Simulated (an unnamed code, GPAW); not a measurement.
# AsN (model structure): what the settings do to the optical spectrum

How far do the settings move the optical read-outs of AsN (model structure)? The cell was made here by substitution or stacking, whether or not such a phase is known. The cell is first relaxed with the unnamed code.

Program: GPAW 26.7.0. Level of theory: DFT, revPBE, plane-wave PAW (GPAW data sets), scalar-relativistic, RPA, optical limit. Results are calculated unless marked as measured.

Most raw output is cut from this account.

### 1. Starting point

The cell holds 4 atoms: 2 As and 2 N. Its edges and angles: a = 3.985 Å, b = 3.010 Å, c = 27.888 Å, α = 90.0°, β = 90.0°, γ = 90.0°. All P replaced by N in a single layer of AsP. Vacuum lies along c. The height across the vacuum is the one that the program set for its solve, not the one typed.

As a file:

```
As N
1.0
     3.98453    0.00000    0.00000
     0.00000    3.00964    0.00000
     0.00000    0.00000   27.88812
As N
2 2
Direct
  0.65625 0.50000 0.36629
  0.47109 0.50000 0.29299
  0.00000 0.00000 0.36249
  0.12734 0.00000 0.29679
```

### 2. Relaxation

Spectra hang on bond lengths, so the cell is first brought to its minimum.

This step: DFT, revPBE, plane-wave PAW, default files, scalar-relativistic, relaxation (unnamed code).

Input file input.yaml:

```yaml
crystal:
  lattice:
    - [3.98453391, 0.0, 0.0]
    - [0.0, 3.00964392, 0.0]
    - [0.0, 0.0, 18.38614449]
  atoms:
    - { symbol: As, position: [0.65624906, 0.5, 0.55558697] }
    - { symbol: As, position: [0.47109354, 0.5, 0.44441303] }
    - { symbol: "N", position: [-5.0e-09, 0.0, 0.54982135] }
    - { symbol: "N", position: [0.127342605, 0.0, 0.45017865] }
  periodic: [true, true, false]
kpoints:
  mp_grid: { grid: [6, 7, 1] }
scf:
  occupations: { method: fermi_dirac, width: 0.05 }
hamiltonian:
  xc: revpbe
output:
  forces: true
  stress: true
relax:
  f_tol: 0.02
  max_steps: 50
  cell: {}
```

Command:

```bash
$ dft run input.yaml --threads 1 --pin off --max-ram 4096MiB --backend cpu --events-out ev --progress --plain --runs-dir out
```

Elapsed: 3 min, on 1 thread of Arm Neoverse N1, shared host; peak memory 0.54 GiB.

With the open boundary the program solves in a cell lengthened to 27.9 Å along the normal; volumes below are of that cell.

Relaxation path:

```tsv
step	energy less that of the first step (eV)	largest force component (eV/Å)	volume (Å³)
1	0.0000	5.3590	334.44
2	-0.9096	1.8665	342.51
3	-1.7231	0.9053	340.71
4	-0.6557	9.5746	335.00
5	-1.8511	0.3439	334.37
6	-1.8655	0.1725	334.26
7	-1.8679	0.0377	333.93
8	-1.8673	0.0458	335.60
9	-1.8680	0.0056	335.06
10	-1.8679	0.0031	335.34
11*	-1.8687	0.0027	335.34
12	-1.8685	0.0022	336.20
13*	-1.8688	0.0021	336.20
```

Relaxation steps marked * repeat the geometry before them on a plane-wave basis chosen anew for their cell, so energy and pressure can jump there. Relaxation step 4 was tried and not accepted.

The run keeps the 4 symmetry operations that it works with, so distortions that break them were not tested.

```tsv
cell as run	before	after	change
a (Å)	3.985	4.067	+2.1 %
b (Å)	3.010	2.964	-1.5 %
```

The atoms that moved most (Å, along periodic axes as changes of fractional coordinates times the final cell, across vacuum about the mean position):

```tsv
atom	dx	dy	dz	length
As1	0.245	0.000	0.126	0.275
As2	-0.245	0.000	-0.126	0.275
N3	0.031	0.000	-0.230	0.232
N4	-0.031	0.000	0.230	0.232
```

The relaxed structure:

```xyz
4
Lattice="4.0672 0.0000 0.0000 0.0000 2.9640 0.0000 0.0000 0.0000 27.8881" Properties=species:S:1:pos:R:3
As    2.9138    1.4820   10.3412
As    1.6713    1.4820    8.0449
N     0.0306    0.0000    9.8793
N     0.4873    0.0000    8.5068
```

The relaxation ends with a largest force component of 0.0021 eV/Å.

### 3. Ground state

The self-consistent density comes first; it also tells whether there is a gap, which decides the occupations and the need for a Drude term.

This step: DFT, revPBE, plane-wave PAW (GPAW data sets), scalar-relativistic, ground state (GPAW 26.7.0).

The cell differs from the one that the last finished run ended in (c 27.888 → 18.386 Å).

Input file gs.py:

```python
from ase import Atoms
from ase.dft.bandgap import bandgap
from gpaw import GPAW, PW, FermiDirac

atoms = Atoms(['As', 'As', 'N', 'N'],
              cell=[[4.067200642800, 0.000000000000, 0.000000000000],
                    [0.000000000000, 2.964047962400, 0.000000000000],
                    [0.000000000000, 0.000000000000, 18.386144490000]],
              scaled_positions=[[0.716419436800, 0.500000000000, 0.562446194900],
                                [0.410923163200, 0.500000000000, 0.437553805100],
                                [0.007531157200, 0.000000000000, 0.537323440300],
                                [0.119811442800, 1.000000000000, 0.462676559700]],
              pbc=[True, True, False])
atoms.calc = GPAW(mode=PW(400), xc='revPBE', kpts={'size': (6, 8, 1), 'gamma': True},
                  occupations=FermiDirac(0.05), maxiter=150, txt='gs.txt')
print('energy (eV)', atoms.get_potential_energy())
print('Fermi level (eV)', atoms.calc.get_fermi_level())
print('valence electrons', atoms.calc.get_number_of_electrons())
print('gap (eV)', bandgap(atoms.calc, output=None)[0])
print('direct gap (eV)', bandgap(atoms.calc, direct=True, output=None)[0])
atoms.calc.write('gs.gpw')
```

Command:

```bash
$ OMP_NUM_THREADS=1 python gs.py
```

This step gave:

* energy: -18.74 eV
* Fermi energy: -1.408 eV
* gap on the k-mesh: 0.6285 eV
* direct gap on the mesh: 1.425 eV
* electrons: 20

There is a gap, 0.63 eV on this mesh (points off the mesh can give less), so no carriers' term is needed.

### 4. Bands for the response

The response needs many more empty bands than the density does.

This step: DFT, revPBE, plane-wave PAW (GPAW data sets), scalar-relativistic, bands at fixed density (GPAW 26.7.0).

Input file nscf.py:

```python
from ase.dft.bandgap import bandgap
from gpaw import GPAW, FermiDirac

calc = GPAW('gs.gpw').fixed_density(kpts={'size': (18, 24, 1), 'gamma': True}, nbands=57, convergence={'bands': 51},
                                    occupations=FermiDirac(0.001), txt='nscf.txt')
print('gap (eV)', bandgap(calc, output=None)[0])
print('direct gap (eV)', bandgap(calc, direct=True, output=None)[0])
print('top band over the Fermi level (eV)', min(calc.get_eigenvalues(kpt=k)[50] for k in range(len(calc.get_ibz_k_points()))) - calc.get_fermi_level())
calc.write('full.gpw', mode='all')
```

Command:

```bash
$ OMP_NUM_THREADS=1 python nscf.py
```

### 5. Dielectric function, RPA

Transitions between filled and empty bands, summed over the zone, give the optical response, so mesh, band count and broadening shape it.

The induced potential is part of this response.

This step: DFT, revPBE, plane-wave PAW (GPAW data sets), scalar-relativistic, RPA, optical limit (GPAW 26.7.0).

Input file df.py:

```python
from gpaw.response.df import DielectricFunction

df = DielectricFunction('full.gpw', frequencies={'type': 'nonlinear', 'domega0': 0.03, 'omega2': 8},
                        ecut=30,
                        eta=0.1,
                        nbands=51,
                        truncation='2D',
                        txt='df.txt')
for direction in ['x', 'y', 'z']:
    df.get_polarizability(xc='RPA', direction=direction, filename=f'df_{direction}.csv')
```

Command:

```bash
$ OMP_NUM_THREADS=1 python df.py
```

Numbers from this step:

```
static polarisability along x : 4.077 Å
strongest absorbance peak     : 5.554 eV
peak absorbance               : 10.39 %
```

The absorbance of the free sheet has structure finer than the step of the table below, so its rows give means over 0.5 eV, whole bins alone (the curve runs from 0 to 18.0 eV). Peaks (eV: height): E ∥ x 2.13: 6.07, 5.56: 10.4, 8.27: 9.22, 9.02: 9.02, 11.03: 7.15, 12.92: 7.53; E ∥ y 1.95: 6.36, 3.02: 7.06, 4.38: 13.3, 5.32: 15.6, 5.92: 10.4, 7.97: 15.4.

Values under the direct gap are tails of Lorentzian lines. Absorbance of the free sheet against photon energy; means over each step:

```tsv
photon energy (eV)	E ∥ x (%)	E ∥ y (%)
0.5	0.0290	0.0169
1.0	0.242	0.0934
1.5	3.18	0.742
2.0	5.12	5.27
2.5	4.71	4.22
3.0	3.91	5.96
3.5	4.59	6.02
4.0	6.48	9.12
4.5	7.55	12.5
5.0	7.55	13.3
5.5	9.58	10.9
6.0	8.39	8.36
6.5	6.31	9.32
7.0	6.45	9.73
7.5	8.03	10.6
8.0	8.60	13.9
8.5	8.15	11.5
9.0	8.74	11.2
9.5	7.11	11.4
10.0	5.28	9.34
10.5	5.09	7.16
11.0	6.71	6.82
11.5	5.70	5.64
12.0	6.18	5.80
12.5	7.34	5.00
13.0	7.19	4.59
13.5	6.79	4.31
14.0	6.52	3.94
14.5	7.05	4.05
15.0	6.22	3.84
15.5	5.65	3.26
16.0	5.21	3.06
16.5	4.70	3.16
17.0	5.05	3.26
17.5	4.35	2.72
```

### 6. Scissors of 0.5 eV

A scissors shift moves all empty bands up rigidly, as a cheap stand-in for the quasiparticle correction.

Changes to df.py since step 5:

```diff
@@ -7,4 +7,5 @@
                         truncation='2D',
+                        eshift=0.5,
                         txt='df.txt')
-for direction in ['x', 'y', 'z']:
+for direction in ['x']:
     df.get_polarizability(xc='RPA', direction=direction, filename=f'df_{direction}.csv')
```

Command:

```bash
$ OMP_NUM_THREADS=1 python df.py
```

Numbers from this step:

| Item | Value |
| --- | --- |
| static polarisability along x | 3.502 Å |
| strongest absorbance peak | 6.059 eV |
| peak absorbance | 11.30 % |

The absorbance of the free sheet has structure finer than the step of the table below, so its rows give means over 0.5 eV, whole bins alone (the curve runs from 0 to 18.0 eV). Peaks (eV: height): base run 2.13: 6.07, 5.56: 10.4, 8.27: 9.22, 9.02: 9.02, 11.03: 7.15, 12.92: 7.53; scissors of 0.5 eV 2.62: 7.45, 6.07: 11.3, 8.77: 9.78, 9.48: 9.55, 11.56: 7.44, 13.43: 7.78.

The runs together. Table of absorbance of the free sheet by photon energy; means over each step:

```tsv
photon energy (eV)	base run (%)	scissors of 0.5 eV (%)
0.5	0.0290	0.0132
1.0	0.242	0.0685
1.5	3.18	0.368
2.0	5.12	4.17
2.5	4.71	6.35
3.0	3.91	5.63
3.5	4.59	4.56
4.0	6.48	5.23
4.5	7.55	7.25
5.0	7.55	8.34
5.5	9.58	8.27
6.0	8.39	10.4
6.5	6.31	9.11
7.0	6.45	6.82
7.5	8.03	6.92
8.0	8.60	8.55
8.5	8.15	9.13
9.0	8.74	8.64
9.5	7.11	9.21
10.0	5.28	7.48
10.5	5.09	5.54
11.0	6.71	5.33
11.5	5.70	6.99
12.0	6.18	5.95
12.5	7.34	6.43
13.0	7.19	7.63
13.5	6.79	7.45
14.0	6.52	7.03
14.5	7.05	6.75
15.0	6.22	7.32
15.5	5.65	6.45
16.0	5.21	5.86
16.5	4.70	5.41
17.0	5.05	4.88
17.5	4.35	5.23
```

The static polarisability goes from 4.08 to 3.50 Å and the strongest peak goes from 5.55 to 6.06 eV.

### 7. Fewer bands

How many empty bands does the window need?

Changes to df.py since step 6:

```diff
@@ -5,5 +5,4 @@
                         eta=0.1,
-                        nbands=51,
+                        nbands=23,
                         truncation='2D',
-                        eshift=0.5,
                         txt='df.txt')
```

Command:

```bash
$ OMP_NUM_THREADS=1 python df.py
```

Numbers from this step:

```
static polarisability along x : 3.959 Å
```

The runs together. Absorbance of the free sheet against photon energy; read off at these points:

```tsv
photon energy (eV)	base run (%)	fewer bands (%)
0.00	0	0
0.50	0.0248	0.0247
1.00	0.188	0.187
1.50	3.31	3.29
2.00	5.06	5.06
2.13	6.07	6.09
2.50	4.57	4.57
3.00	3.55	3.56
3.50	4.92	4.85
4.00	6.47	6.36
4.50	8.14	8.04
5.00	7.43	7.32
5.50	10.2	10.1
5.56	10.4	10.5
6.00	8.41	-
6.50	6.26	-
7.00	6.38	-
7.50	8.39	-
8.00	8.62	-
8.27	9.21	-
8.50	8.09	-
9.00	9.02	-
9.50	7.06	-
10.00	5.23	-
10.50	4.92	-
11.00	7.09	-
11.50	5.55	-
12.00	6.17	-
12.50	7.38	-
12.92	7.52	-
13.00	7.26	-
13.50	6.90	-
14.00	6.52	-
14.50	7.06	-
15.00	6.02	-
15.50	5.47	-
16.00	5.10	-
16.50	4.71	-
17.00	5.12	-
17.50	4.33	-
18.00	3.96	-
```

The static polarisability goes from 4.08 to 3.96 Å.

### 8. Local-field cutoff, 100 eV

The size of the dielectric matrix is changed.

Input file df.py:

```python
from gpaw.response.df import DielectricFunction

df = DielectricFunction('full.gpw', frequencies={'type': 'nonlinear', 'domega0': 0.03, 'omega2': 8},
                        ecut=100,
                        eta=0.1,
                        nbands=51,
                        truncation='2D',
                        txt='df.txt')
for direction in ['z']:
    df.get_polarizability(xc='RPA', direction=direction, filename=f'df_{direction}.csv')
```

Command:

```bash
$ OMP_NUM_THREADS=1 python df.py
```

The runs together. Table of Im polarisability per area by photon energy; read off at these points:

```tsv
photon energy (eV)	base run (Å)	local-field cutoff, 100 eV (Å)
0.00	0	0
0.50	2.4e-4	2.3e-4
1.00	5.2e-4	4.9e-4
1.50	0.00128	0.00113
2.00	0.00371	0.00317
2.50	0.00528	0.00479
3.00	0.00516	0.00489
3.50	0.00754	0.00674
4.00	0.0178	0.0152
4.50	0.0275	0.0233
5.00	0.0428	0.0385
5.50	0.0724	0.0618
6.00	0.0969	0.0960
6.50	0.0818	0.0844
7.00	0.118	0.120
7.15	0.136	0.136
7.50	0.120	0.120
8.00	0.116	0.117
8.50	0.101	0.101
9.00	0.113	0.113
9.50	0.126	0.124
10.00	0.150	0.147
10.50	0.194	0.192
11.00	0.204	0.202
11.50	0.232	0.234
12.00	0.211	0.214
12.50	0.227	0.227
13.00	0.229	0.232
13.50	0.266	0.267
14.00	0.267	0.275
14.50	0.253	0.266
15.00	0.243	0.250
15.50	0.252	0.254
16.00	0.280	0.281
16.13	0.293	0.295
16.50	0.268	0.270
17.00	0.283	0.287
17.50	0.328	0.336
18.00	0.396	0.398
```

### 9. The ladder

Missteps, static runs and runs along another axis are left out of this table.

The series side by side:

```tsv
no.	run	static polarisability along x (Å)
1	dielectric function, RPA	4.077
2	scissors of 0.5 eV	3.502
3	fewer bands	3.959
```

### 10. Outcome

| Quantity | Value |
| --- | --- |
| static polarisability along x | 4.08 Å |
| strongest absorbance peak | 5.55 eV |
| peak absorbance | 10.4 % |

**Reading.** The static polarisability moves most in “scissors of 0.5 eV” (-14 %) and “fewer bands” (-3 %). In the base run the highest peak of the absorbance is 10.4 % of normally incident light, at 5.55 eV (E ∥ x, up to 18 eV). Across the runs of step 9 the static polarisability along x runs from 3.50 Å (scissors of 0.5 eV) to 4.08 Å (dielectric function, RPA). Excitons and phonon-assisted transitions are missing; revPBE gaps are as a rule too small, which pulls the onset down and the polarisability up. The sum runs over mesh points, so small or evenly spaced maxima can still be ripples of the mesh. The curves end at 18 eV, about where the summed bands run out. GPAW gives the polarisability directly, with the Coulomb interaction cut off across the sheet.

[Machine, clock and banner lines and Python warnings are left out of the logs.]

[Logs are printed without paths, hosts, clocks, repeated set-up lines and the standing remarks that a program may print on its own settings, such as how far it seeks lower states.]

[Hosts, paths, dates, database ids (printed as entryN), source tags and the programs' standing remarks are cut or masked in the printed files.]
